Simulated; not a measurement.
# The valence band of CmAs as photoemission sees it

Aim: the valence spectrum of CmAs from He I to hard X-rays, and which orbitals make each feature.

Program: an electronic-structure code. Level of theory: DFT, PBEsol, plane-wave PAW, default files, scalar-relativistic, in the first sound run; inputs show where later runs differ. Results are calculated unless marked as measured.

In doubt: an open 5f shell, unless half filled, can sit in one of many states, so energies may not be the lowest and differences between runs may mislead.

## Step 1: Starting point

It takes space group Fm-3m (No. 225, cubic). Conventional cell: a = 5.901 Å, b = 5.901 Å, c = 5.901 Å, α = 90.00°, β = 90.00°, γ = 90.00°. Nearest to Cm lie 6 As at 2.95 Å. Nearest to As lie 6 Cm at 2.95 Å. Farther neighbours are not listed.

## Step 2: The base run

The base run gives the projected DOS, from which the spectra are built. The DOS is taken on a denser mesh than the density.

Input file input.yaml:

```yaml
crystal:
  lattice:
    - [0.0, 2.9505, 2.9505]
    - [2.9505, 0.0, 2.9505]
    - [2.9505, 2.9505, 0.0]
  atoms:
    - { symbol: Cm, position: [0.5, 0.5, 0.5], spin: 7.0 }
    - { symbol: As, position: [0.0, 0.0, 0.0] }
magnetization:
  spin_polarized: true
kpoints:
  mp_grid: { grid: [12, 12, 12] }
  band_path:
    path:
      - [[0.0, 0.0, 0.0], [0.5, 0.0, 0.5], [0.625, 0.25, 0.625]]
      - [[0.375, 0.375, 0.75], [0.0, 0.0, 0.0], [0.5, 0.5, 0.5], [0.5, 0.25, 0.75], [0.5, 0.0, 0.5]]
    npoints: 15
scf:
  occupations: { method: fermi_dirac, width: 0.05 }
  n_extra_bands: 8
hamiltonian:
  xc: pbesol
  pseudopotentials: { kind: paw }
output:
  forces: true
  stress: true
  dos:
    projected: true
    de: 0.05
    e_range: [-30, 12]
    nscf_kmesh: { grid: [20, 20, 20] }
  fatbands: true
  write_density: true
  write_potential: true
  elf: true
  volumetric_format: npy
```

Started as:

```sh
> dft run input.yaml --threads 2 --pin off --max-ram 4096MiB --backend cpu --events-out ev --progress --plain --runs-dir out
```

Numbers of over 12 decimals in the logs are rounded to 6 here.

The log of the run:

```text
Cm: projections on atomic orbitals take those of the free atom [Xe 4f14 5d10] 5f7 6s2 6p6 6d1 7s2, of charge +0.00 (hamiltonian.pseudopotentials.projection_atoms); the dataset's partial waves leave at most 1.5e-4 of an orbital's norm unspanned inside its sphere
scf.n_extra_bands = 8 over 17 filled bands (N_el = 33.0): the run solves 25 bands
Engine: dft, x86_64-unknown-linux-gnu
Pseudopotentials: kind: paw
Pseudopotential: Cm, paw, valence charge 18, recommended cutoff 420 eV (normal), Cm.paw
Pseudopotential: As, paw, valence charge 15, recommended cutoff 420 eV (normal), As.paw
Functional definition: PBEsol
  exchange = pbesol_x
  correlation = pbesol_c
Crystal: 2 atoms, lattice volume = 51.371 Å³
Basis set: ecut = 420 eV, 965 PW (Γ), exchange–correlation on 60×60×60 points (8 copies of the dense FFT grid, shifted against one another)
Bands: 25, of which v1, the nominal top of the filled ones, is band 17 counted from 1 (16 counted from 0)
Symmetry: 48 space group operations
Space group: Fm-3m (ITA 225), of the structure as read, at distance tolerance 3.7e-5 Å
Magnetic group: BNS 225.116 (UNI 1618), of the structure as read, at distance tolerance 3.7e-5 Å
k-points: 72 of 1728
Non-local potential: Cm, projectors of the file, l = 0: 3, l = 1: 2, l = 2: 2, l = 3: 3
Non-local potential: As, projectors of the file, l = 0: 2, l = 1: 2, l = 2: 3, l = 3: 1
PAW form: soft (Blöchl's): semilocal exchange-correlation on the pseudo side does not see the compensation charge
PAW frozen core: Cm, regenerated for the run's functional, and the local potential with it (the file was generated under x = pbe(κ = 0.804, μ = 0.219515), c = pbe(β = 0.066725))
PAW frozen core: As, regenerated for the run's functional, and the local potential with it (the file was generated under x = pbe(κ = 0.804, μ = 0.219515), c = pbe(β = 0.066725))
PAW one-centre angular grid: Cm, 590 points (default); XC on 64 Gauss nodes
PAW one-centre angular grid: As, 590 points (default); XC on 64 Gauss nodes
Initial density: superposition of atomic densities (chi_scale 0.1, normalization cell, long waves kept (reshape's long-wave potential 0.00 eV rms))
Starting moments: Σ|m| = 7 μB on 1 of 2 sites
Initial wavefunctions: pseudopotential atomic-orbital guess
Functional: x = pbesol(κ = 0.804, μ = 0.123457), c = pbesol(β = 0.046)
SCF iter   1: F=—  HF=-20809.898923 eV  |F-HF|=—  |Δ(HF+E_count)|=         —  Δρ=2.55e-2 (↑2.55e-2 ↓2.09e-2)  dr2=1.53e0  dr2_m=9.68e-3  M=6.898 μB ∫|m|=7.035 μB  β_m=0.30  ethr=3.10e-3  ⟨swp⟩=5.8  Hψ=13582  notcnv=0
Mixer restart at iter 1: flushing history
preconditioner: auto → Kerker (q_TF=auto, 2.534 Å⁻¹)  [metal: Δε(μ)=0.017 eV  Ē_g=11.317 eV  σ=0.050 eV  W_gap=0.09  n_scr=14 (ndim 8)  ℏωp=23.7 eV  f_vac=0.000  D(μ)=0.58/eV (n_scr^D=0)]
spin=Collinear: Kerker preconditioning applied to the charge; magnetization (m = ρ↑ − ρ↓) channel mixes plain (no charge-response kernel on spin).
SCF iter   2: F=—  HF=-20809.661726 eV  |F-HF|=—  |Δ(HF+E_count)|=   2.37e-1  Δρ=1.69e-2 (↑1.69e-2 ↓1.54e-2)  dr2=6.99e-1  dr2_m=2.88e-3  M=6.914 μB ∫|m|=7.045 μB  β_m=0.54  ethr=3.10e-3  ⟨swp⟩=2.0  Hψ=5768  notcnv=0  defer=129
SCF iter   3: F=—  HF=-20809.466073 eV  |F-HF|=—  |Δ(HF+E_count)|=   1.96e-1  Δρ=5.28e-3 (↑5.28e-3 ↓5.24e-3)  dr2=4.80e-2  dr2_m=3.76e-4  M=6.947 μB ∫|m|=7.079 μB  β_m=0.66  ethr=2.12e-3  ⟨swp⟩=2.1  Hψ=5644  notcnv=0  defer=128
SCF iter   4: F=—  HF=-20809.456907 eV  |F-HF|=—  |Δ(HF+E_count)|=         —  Δρ=2.07e-3 (↑1.26e-3 ↓2.07e-3)  dr2=5.01e-3  dr2_m=1.80e-4  M=6.959 μB ∫|m|=7.110 μB  β_m=0.66  ethr=1.46e-4  ⟨swp⟩=2.1  Hψ=6311  notcnv=0  defer=131
Mixer restart at iter 4: flushing history
SCF iter   5: F=—  HF=-20809.460260 eV  |F-HF|=—  |Δ(HF+E_count)|=   3.35e-3  Δρ=1.47e-3 (↑7.84e-4 ↓1.47e-3)  dr2=2.61e-3  dr2_m=1.02e-4  M=6.961 μB ∫|m|=7.120 μB  β_m=0.80  ethr=1.52e-5  ⟨swp⟩=1.0  Hψ=3642  notcnv=0  defer=131
SCF iter   6: F=—  HF=-20809.462197 eV  |F-HF|=—  |Δ(HF+E_count)|=   1.94e-3  Δρ=4.68e-4 (↑4.68e-4 ↓3.09e-4)  dr2=1.45e-4  dr2_m=3.85e-5  M=6.962 μB ∫|m|=7.134 μB  β_m=0.77  ethr=7.91e-6  ⟨swp⟩=2.5  Hψ=6576  notcnv=0  defer=131
SCF iter   7: F=—  HF=-20809.462108 eV  |F-HF|=—  |Δ(HF+E_count)|=   8.91e-5  Δρ=1.56e-4 (↑1.56e-4 ↓1.11e-4)  dr2=1.63e-5  dr2_m=1.50e-6  M=6.962 μB ∫|m|=7.134 μB  β_m=0.82  ethr=4.40e-7  ⟨swp⟩=2.0  Hψ=5833  notcnv=0  defer=131
SCF iter   8: F=—  HF=-20809.462170 eV  |F-HF|=—  |Δ(HF+E_count)|=   6.15e-5  Δρ=4.76e-5 (↑3.75e-5 ↓4.76e-5)  dr2=1.88e-6  dr2_m=1.12e-7  M=6.961 μB ∫|m|=7.133 μB  β_m=0.85  ethr=4.95e-8  ⟨swp⟩=2.0  Hψ=5833  notcnv=0  defer=131
SCF iter   9: F=—  HF=-20809.462176 eV  |F-HF|=—  |Δ(HF+E_count)|=   6.46e-6  Δρ=2.62e-5 (↑2.61e-5 ↓2.62e-5)  dr2=1.57e-6  dr2_m=1.66e-9  M=6.961 μB ∫|m|=7.133 μB  β_m=0.90  ethr=5.71e-9  ⟨swp⟩=2.0  Hψ=4904  notcnv=0  defer=131
SCF iter  10: F=—  HF=-20809.462177 eV  |F-HF|=—  |Δ(HF+E_count)|=   8.64e-7  Δρ=8.04e-6 (↑7.49e-6 ↓8.04e-6)  dr2=1.39e-7  dr2_m=5.60e-9  M=6.961 μB ∫|m|=7.133 μB  β_m=0.94  ethr=4.75e-9  ⟨swp⟩=2.5  Hψ=5612  notcnv=0  defer=131
SCF iter  11: F=—  HF=-20809.462177 eV  |F-HF|=—  |Δ(HF+E_count)|=   4.14e-8  Δρ=2.42e-6 (↑2.42e-6 ↓1.76e-6)  dr2=1.18e-8  dr2_m=2.17e-10  M=6.961 μB ∫|m|=7.133 μB  β_m=0.97  ethr=4.22e-10  ⟨swp⟩=2.2  Hψ=5149  notcnv=0  defer=131
SCF iter  12: F=-20809.462177 eV  HF=-20809.462177 eV  |F-HF|=1.28e-9  |Δ(HF+E_count)|=   2.67e-9  Δρ=7.53e-7 (↑7.53e-7 ↓6.46e-7)  dr2=1.65e-9  dr2_m=2.30e-11  M=6.961 μB ∫|m|=7.133 μB  ethr=3.59e-11  ⟨swp⟩=9.0  Hψ=19408  notcnv=0
SCF 1 converged in 12 iterations: F = -20809.462177 eV  dr2 = 1.65e-9
  greatest PAW one-centre occupation: 0.999 electrons in one spin orbital (limit 2), on the As atom at site 1 (counted from 0), in its partial waves of l = 2
the search or the solves at the SCF's close seem to have found levels that the self-consistency loop had missed (the run counts 1). By its estimate they hold under 1e-12 electrons; where the run keeps them, the occupations were computed again with them
NSCF: frozen V_eff on 92 k-points
NSCF: frozen V_eff on 256 k-points
SCF converged after 12 iterations
Magnetization: 6.9612 μB (19.9806 up, 13.0194 down)
Absolute magnetization: 7.1290 μB (∫|ρ↑−ρ↓|, with the PAW one-centre terms)
Spin contamination: 0.0413 ħ² per cell (⟨S²⟩ above its minimum at these occupations)
Per-site moments (μB) at R_I (Å): [(6.689590, 1.217081), (-0.080147, 1.217081)]
Free energy (F): -20809.462177 eV
Harris-Foulkes:  -20809.462177 eV  (|F-HF|=1.28e-9)
Internal energy: -20809.459053 eV  (E = F + TS)
E sigma→0 (E₀):  -20809.460615 eV
Entropy (-TS):   -0.003124 eV (-1.562 meV/atom)
Fermi energy:    12.956527 eV
--- Per-component energies (eV) ---
  E_band       = -192.040896
  E_kinetic    = 461.391777
  E_local      = -3440.661537  (includes V_loc(G=0)·N_el)
  E_nonlocal   = 115.129243
  E_hartree    = 1596.478086
  E_xc         = -254.435972
  E_vxc        = -272.258199  (∫ρ·V_xc dr)
  E_paw        = -15499.496575  (= ΣΔE_a)
  E_vpaw       = -248.596439  (= ΣTr[D̂ρ^β])
  E_aug_tail   = 0.000009  (compensation charges beyond the density's cutoff)
  E_ewald      = -3789.082151
  E_core_change = 1.218067  (= ΣΔE_core)
  E_smearing   = -0.003124  (= −TS)
  E_closure    = 0.000000  (closes the sum)
  Σ components = -20809.462177   (vs F -20809.462177, Δ=0.00e0)
--- Forces (eV/Å), atoms counted from 1 ---
  atom   1  Cm     0.00000000    -0.00000000     0.00000000
  atom   2  As    -0.00000000     0.00000000     0.00000000
  max |Σ_I F_I| component: 7.03e-29 eV/Å
--- Stress (GPa, compression-positive) ---
       -2.850564       0.000000      -0.000000
        0.000000      -2.850564      -0.000000
       -0.000000      -0.000000      -2.850564
  P = ⅓ Tr σ = -2.8506 GPa (-28.506 kbar)
--- Band table (eV; the first three rows and the last of 144) ---
  k-point 0 ↑: bands = [... 13 lower, 10.0887, 10.3154, 10.3154, 10.3154, 13.9922, 13.9922, 13.9922, 14.0658, ... 4 higher]
  k-point 1 ↑: bands = [... 13 lower, 10.0944, 10.3010, 10.3010, 10.3160, 12.9805, 13.3330, 13.3330, 14.2385, ... 4 higher]
  k-point 2 ↑: bands = [... 13 lower, 10.1106, 10.2645, 10.2645, 10.3174, 11.8639, 12.5067, 12.5067, 14.5775, ... 4 higher]
  k-point 71 ↓: bands = [... 13 lower, 13.7103, 13.7103, 13.9518, 13.9518, 14.0465, 14.0964, 14.2574, 16.7969, ... 4 higher]
```

It took 13 s on 2 threads of Intel Xeon Platinum 8488C (Sapphire Rapids), shared host; peak memory 0.61 GiB; 24 s of CPU time.

In the SCF lines HF is the Harris–Foulkes energy and dr2 the Hartree energy of the density residual, in eV; the loop may stop once dr2 is under the threshold and the program's other checks hold. Hψ counts applications of the Hamiltonian.

Numbers from this step:

| Quantity | Value |
| --- | --- |
| free energy | -20809.4622 eV |
| energy at zero smearing | -20809.4606 eV |
| smearing term TS | 0.003124 eV |
| Fermi energy | 12.96 eV |
| magnetization | 6.961 μB |
| absolute magnetization | 7.129 μB |
| site moments | 6.690, -0.08015 μB |
| symmetry operations | 48 |
| pressure | -2.851 GPa |
| zero of energy | Fermi level |
| share of occupied states in no projected shell | 0.0014 of the occupied states in the window |
| DOS at the Fermi level | 0.3047 states/eV/cell |

The electronic bands at the labelled points (eV, zero at the Fermi level; # counts the bands kept):

| point | up #9 | up #10 | up #11 | up #12 | down #2 | down #3 | down #5 | down #6 |
| --- | --- | --- | --- | --- | --- | --- | --- | --- |
| Γ | 1.02 | 1.02 | 1.02 | 1.09 | -0.81 | -0.81 | 0.72 | 1.20 |
| 0.47 of the way | -2.20 | -0.15 | -0.15 | -0.02 | -2.88 | -1.01 | 0.36 | 0.99 |
| X | -2.32 | -0.98 | -0.03 | -0.03 | -1.93 | -1.00 | -0.25 | 0.92 |
| 0.53 of the way | -2.32 | -1.61 | -0.51 | 0.26 | -1.93 | -1.71 | 0.12 | 0.92 |
| U | -2.41 | -2.28 | -1.20 | 1.06 | -2.68 | -1.92 | 0.50 | 0.90 |
| jump to K | -2.41 | -2.28 | -1.20 | 1.06 | -2.68 | -1.92 | 0.50 | 0.90 |
| 0.53 of the way | -2.13 | -1.50 | -1.16 | 1.93 | -3.11 | -1.74 | 0.62 | 0.91 |
| Γ | 1.02 | 1.02 | 1.02 | 1.09 | -0.81 | -0.81 | 0.72 | 1.20 |
| 0.47 of the way | -1.82 | -1.04 | -1.04 | 1.82 | -2.66 | -1.44 | 0.61 | 0.96 |
| L | -2.64 | -2.39 | -2.39 | 3.88 | -4.50 | -2.08 | 0.69 | 0.84 |
| 0.53 of the way | -2.68 | -2.15 | -1.82 | 2.74 | -3.63 | -1.92 | 0.74 | 0.79 |
| W | -2.11 | -2.11 | -2.04 | 2.81 | -2.63 | -1.83 | 0.74 | 0.74 |
| 0.53 of the way | -2.31 | -1.54 | -1.22 | 0.94 | -1.93 | -1.80 | 0.28 | 0.90 |
| X | -2.32 | -0.98 | -0.03 | -0.03 | -1.93 | -1.00 | -0.25 | 0.92 |

Of the projections kept (Cm s, Cm d, Cm f, As s, As p, not projected), the largest for each band there; the rest of the weight can lie on other orbitals:

| point | up #9 | up #10 | up #11 | up #12 | down #2 | down #3 | down #5 | down #6 |
| --- | --- | --- | --- | --- | --- | --- | --- | --- |
| Γ | Cm d 0.98 | Cm d 0.98 | Cm d 0.98 | As p 0.87 | As p 0.56 | As p 0.56 | Cm f 0.98 | Cm f 1.00 |
| X | As p 0.92 | Cm d 0.99 | As p 0.83 | As p 0.83 | As p 0.90 | As p 0.70 | Cm d 0.98 | Cm f 0.99 |
| U | Cm f 0.51 | As p 0.68 | As p 0.54 | Cm d 0.65 | As p 0.60 | As p 0.74 | Cm f 0.61 | Cm f 0.98 |
| K | Cm f 0.51 | As p 0.68 | As p 0.54 | Cm d 0.65 | As p 0.60 | As p 0.74 | Cm f 0.61 | Cm f 0.98 |
| Γ | Cm d 0.98 | Cm d 0.98 | Cm d 0.98 | As p 0.87 | As p 0.56 | As p 0.56 | Cm f 0.98 | Cm f 1.00 |
| L | Cm f 0.98 | Cm d 0.50 | Cm d 0.50 | Cm d 0.97 | As p 0.50 | As p 0.56 | Cm f 0.91 | Cm f 0.98 |

The DOS has structure finer than the step of the table below, so its rows give means over 1 eV, whole bins alone (the curve runs from -23.3 to 1.68 eV). Peaks (eV: height): total -21.5: 13.1, -18.9: 10.1, -2.7: 25.7, 1.1: 13.1; Cm 5f -2.7: 24.8, 1.1: 12.4; As 4p -3.0: 1.16, -1.9: 3.16; Cm 6d -9.8: 0.684, -1.9: 1.71, 0.6: 0.706, 1.3: 0.600; As 4s -9.8: 2.44.

* holds the states left over by the projection beside any projected weight of its own. DOS against E, zero at the Fermi level; means over each step; 7 of 8 lines; values in states/eV/cell:

| E (eV) | total | Cm 5f | As 4p | Cm 6d | As 4s | Cm 7s | Cm 7p* |
| --- | --- | --- | --- | --- | --- | --- | --- |
| -22 | 2.51 | 1.2e-4 | 0.0465 | 0.0154 | 0.0127 | 0.00574 | 0 |
| -21 | 0.493 | 2.6e-5 | 0.00473 | 0.00114 | 1.4e-4 | 1.3e-4 | 0 |
| -20 | 0 | 0 | 0 | 0 | 0 | 0 | 0 |
| -19 | 3.00 | 2.1e-4 | 0.0688 | 0.0223 | 0.0232 | 0.00859 | 0 |
| -18 | 0 | 0 | 0 | 0 | 0 | 0 | 0 |
| -17 | 0 | 0 | 0 | 0 | 0 | 0 | 0 |
| -16 | 0 | 0 | 0 | 0 | 0 | 0 | 0 |
| -15 | 0 | 0 | 0 | 0 | 0 | 0 | 0 |
| -14 | 0 | 0 | 0 | 0 | 0 | 0 | 0 |
| -13 | 0 | 0 | 0 | 0 | 0 | 0 | 0 |
| -12 | 0 | 0 | 0 | 0 | 0 | 0 | 0 |
| -11 | 0.146 | 3.5e-4 | 0.00131 | 0.00290 | 0.0875 | 0.0510 | 0.00297 |
| -10 | 1.79 | 0.0131 | 0.00867 | 0.326 | 1.27 | 0.115 | 0.0594 |
| -9 | 0.0621 | 7.7e-4 | 1.1e-4 | 0.00411 | 0.0527 | 8.8e-4 | 0.00350 |
| -8 | 0 | 0 | 0 | 0 | 0 | 0 | 0 |
| -7 | 0 | 0 | 0 | 0 | 0 | 0 | 0 |
| -6 | 0 | 0 | 0 | 0 | 0 | 0 | 0 |
| -5 | 0.0522 | 0.00124 | 0.0247 | 0.0157 | 5.0e-4 | 0.00973 | 3.5e-4 |
| -4 | 1.02 | 0.146 | 0.475 | 0.215 | 0.0157 | 0.154 | 0.0113 |
| -3 | 7.43 | 6.32 | 0.699 | 0.253 | 0.0166 | 0.107 | 0.0312 |
| -2 | 3.06 | 0.443 | 1.60 | 0.892 | 0.0220 | 0.0241 | 0.0787 |
| -1 | 1.30 | 0.211 | 0.673 | 0.374 | 0.00701 | 0.00596 | 0.0261 |
| 0 | 0.490 | 0.146 | 0.117 | 0.213 | 0.00147 | 0.00242 | 0.00987 |
| 1 | 6.82 | 6.12 | 0.112 | 0.500 | 0.00672 | 0.0146 | 0.0681 |

Sums over each group's atoms; a table of it gives point samples, which can step over narrow peaks. DOS of the group against E, zero at the Fermi level; values in states/eV:

| E (eV) | Cm1: Cm 5f | As2: As 4p | Cm1: Cm 6d | As2: As 4s | Cm1: Cm 7s | Cm1: Cm 6p |
| --- | --- | --- | --- | --- | --- | --- |
| -23 | 0 | 0 | 0 | 0 | 0 | 0 |
| -22 | 0 | 0.00174 | 0.00169 | 0.00501 | 5.0e-4 | 0 |
| -21 | 0 | 0 | 0 | 0 | 0 | 0 |
| -20 | 0 | 0 | 0 | 0 | 0 | 0 |
| -19 | 4.3e-4 | 0.163 | 0.0471 | 0.0378 | 0.0206 | 4.61 |
| -18 | 0 | 0 | 0 | 0 | 0 | 0 |
| -17 | 0 | 0 | 0 | 0 | 0 | 0 |
| -16 | 0 | 0 | 0 | 0 | 0 | 0 |
| -15 | 0 | 0 | 0 | 0 | 0 | 0 |
| -14 | 0 | 0 | 0 | 0 | 0 | 0 |
| -13 | 0 | 0 | 0 | 0 | 0 | 0 |
| -12 | 0 | 0 | 0 | 0 | 0 | 0 |
| -11 | 1.5e-4 | 6.9e-4 | 7.4e-4 | 0.0728 | 0.0515 | 0 |
| -10 | 0.0154 | 0.0119 | 0.527 | 1.72 | 0.150 | 0 |
| -9 | 0 | 0 | 0 | 0 | 0 | 0 |
| -8 | 0 | 0 | 0 | 0 | 0 | 0 |
| -7 | 0 | 0 | 0 | 0 | 0 | 0 |
| -6 | 0 | 0 | 0 | 0 | 0 | 0 |
| -5 | 4.3e-5 | 0.00375 | 0.00255 | 2.7e-5 | 0.00157 | 0 |
| -4 | 0.122 | 0.506 | 0.242 | 0.0172 | 0.170 | 0 |
| -3 | 6.87 | 0.932 | 0.299 | 0.0142 | 0.101 | 0 |
| -2 | 0.422 | 2.01 | 1.17 | 0.0273 | 0.0186 | 0 |
| -1 | 0.234 | 0.629 | 0.329 | 0.00607 | 0.00512 | 0 |
| 0 | 0.0482 | 0.0926 | 0.168 | 8.8e-4 | 0.00116 | 0 |
| 1 | 11.3 | 0.0928 | 0.432 | 0.00684 | 0.0143 | 0 |

This run's widths, added to any smearing of the DOS itself: Gaussian 0.2 eV, Lorentzian 0.05 eV plus 0.03 an eV of depth. Table of intensity by binding energy, zero at the Fermi level; values in % of the maximum within 13 eV:

| binding energy (eV) | 21.2 eV | 100 eV | 400 eV | 1486.7 eV | 5414.7 eV |
| --- | --- | --- | --- | --- | --- |
| 0 | 4.40 | 0.311 | 0.410 | 0.398 | 0.587 |
| 2 | 79.5 | 5.32 | 7.73 | 7.12 | 10.2 |
| 4 | 18.3 | 1.86 | 2.48 | 2.31 | 3.14 |
| 6 | 0.384 | 0.124 | 0.144 | 0.139 | 0.191 |
| 8 | 0.348 | 0.0557 | 0.0955 | 0.0859 | 0.196 |
| 10 | 15.5 | 0.497 | 2.25 | 1.81 | 6.04 |
| 12 | - | 0.0278 | 0.0709 | 0.0616 | 0.206 |
| 14 | - | 0.0221 | 0.0523 | 0.0482 | 0.197 |
| 16 | - | 0.0341 | 0.0934 | 0.0875 | 0.421 |
| 18 | - | 0.199 | 0.610 | 0.573 | 2.97 |
| 20 | - | 0.252 | 0.775 | 0.727 | 3.78 |
| 22 | - | 0.821 | 2.54 | 2.39 | 12.5 |

Maxima picked by a test of local sharpness, so broad peaks and shoulders can be missing; peaks within 0.45 eV of a curve's cut are left out. Valence peaks, by row:

| photon energy (eV) | binding energy (eV) | height (% of the maximum within 13 eV) | main shell | its share (%) |
| --- | --- | --- | --- | --- |
| 21.2 | 9.9 | 16.51 | Cm 6d | 96.11 |
| 21.2 | 3.6 | 23.52 | Cm 6d | 46.83 |
| 21.2 | 2.8 | 73.03 | Cm 5f | 65.9 |
| 21.2 | 1.85 | 100 | Cm 6d | 59.31 |
| 100 | 2.75 | 100 | Cm 5f | 99.86 |
| 400 | 21.6 | 4.752 | Cm 6p | 98.27 |
| 400 | 18.95 | 4.937 | Cm 6p | 97.63 |
| 400 | 2.75 | 100 | Cm 5f | 99 |
| 400 | 1.85 | 8.292 | Cm 5f | 55.38 |
| 1487 | 21.6 | 4.467 | Cm 6p | 98.66 |
| 1487 | 18.95 | 4.633 | Cm 6p | 98.17 |
| 1487 | 2.75 | 100 | Cm 5f | 99.25 |
| 1487 | 1.85 | 7.472 | Cm 5f | 61.61 |
| 5415 | 21.6 | 23.36 | Cm 6p | 99.39 |
| 5415 | 18.95 | 24.17 | Cm 6p | 99.15 |
| 5415 | 9.85 | 6.63 | As 4s | 80.64 |
| 5415 | 2.75 | 100 | Cm 5f | 98.21 |
| 5415 | 1.85 | 11.39 | Cm 5f | 40 |

Shapes are the site's partial DOS without matrix elements, which overweights lines from ligand s bands. Table of intensity by emission energy less the core level's binding energy, zero at the Fermi level; read off at these points; values in % of the unpolarised maximum:

| emission energy less the core level's binding energy (eV) | As K-beta valence | As L3-N1 |
| --- | --- | --- |
| -23 | 1.47 | 0.571 |
| -22 | 2.34 | 1.16 |
| -21 | 2.54 | 1.08 |
| -20 | 2.71 | 1.33 |
| -19 | 3.17 | 2.10 |
| -18 | 2.34 | 1.23 |
| -17 | 1.64 | 1.12 |
| -16 | 1.40 | 1.35 |
| -15 | 1.38 | 1.85 |
| -14 | 1.49 | 2.82 |
| -13 | 1.71 | 4.91 |
| -12 | 2.06 | 10.8 |
| -11 | 2.62 | 34.9 |
| -10 | 3.35 | 98.1 |
| -9 | 4.18 | 40.6 |
| -8 | 5.62 | 11.7 |
| -7 | 8.32 | 5.29 |
| -6 | 13.9 | 3.10 |
| -5 | 26.7 | 2.39 |
| -4 | 51.6 | 3.12 |
| -3 | 78.0 | 3.27 |
| -2 | 99.5 | 3.33 |
| -1 | 75.8 | 1.87 |
| 0 | 37.0 | 0.878 |
| 1 | 18.0 | 0.542 |

Window up to 1.7 eV. Shell moments, by row:

| element | shell | occupied states an atom | centre of occupied part (eV) | rms width of occupied part (eV) | centre up to the window's top (eV) | rms width up to the window's top (eV) |
| --- | --- | --- | --- | --- | --- | --- |
| Cm | 7s | 0.4827 | -6.309 | 4.104 | -5.963 | 4.305 |
| Cm | 6p | 5.787 | -20.31 | 1.318 | -20.31 | 1.318 |
| Cm | 7p* | 0.2163 | -4.486 | 3.646 | -3.028 | 3.93 |
| Cm | 6d | 2.174 | -3.621 | 3.699 | -2.402 | 3.769 |
| Cm | 5f | 7.154 | -2.747 | 0.5384 | -0.9658 | 1.928 |
| As | 4s | 1.509 | -9.883 | 2.198 | -9.803 | 2.383 |
| As | 4p | 3.668 | -2.838 | 3.353 | -2.64 | 3.376 |

Shapes are the site's partial DOS without matrix elements, which overweights lines from ligand s bands. Emission peaks, by row:

| line | energy (eV) | height (%) |
| --- | --- | --- |
| As K-beta valence | -1.9 | 100 |
| As L3-N1 | -9.9 | 100 |

Spin density in the ac plane of the conventional cell at fractional y = 0.000, with atoms of Cm and As within 0.2 Å of it.

Ten even steps from '_' (-0.02 × 1e0 e/Å³) to '@' (8.38 × 1e0 e/Å³), each cell a mean:
```
____________..++##--____________
______________..::..____________
________________________________
________________________________
________________________________
________________________________
==..________________________..--
@@==________________________::##
##--________________________..++
::..__________________________..
________________________________
________________________________
________________________________
________________________________
____________..--==..____________
____________::##@@==____________
```
Columns run along a (5.9 Å), rows up along c (5.9 Å), edges of the conventional cell, whose origin can differ from the input's. Atoms in or near the plane, at fractional coordinates: Cm at (0.50, 0.00), Cm at (0.00, 0.50), As at (0.00, 0.00), As at (0.50, 0.50).

[end of part 1 of 3]

[Logs are printed without paths, hosts, clocks, repeated set-up lines and the standing remarks that a program may print on its own settings, such as how far it seeks lower states.]

[Hosts, paths, dates, database ids (printed as entryN), source tags and the programs' standing remarks are cut or masked in the printed files.]

[Maps of the electrostatic potential energy from the program leave out the sawtooth potential of an applied field or a dipole correction, so their vacuum need not be flat; work functions include it.]

[Peak lists hold at most the 14 tallest peaks of each spectrum; further lines can be left out.]
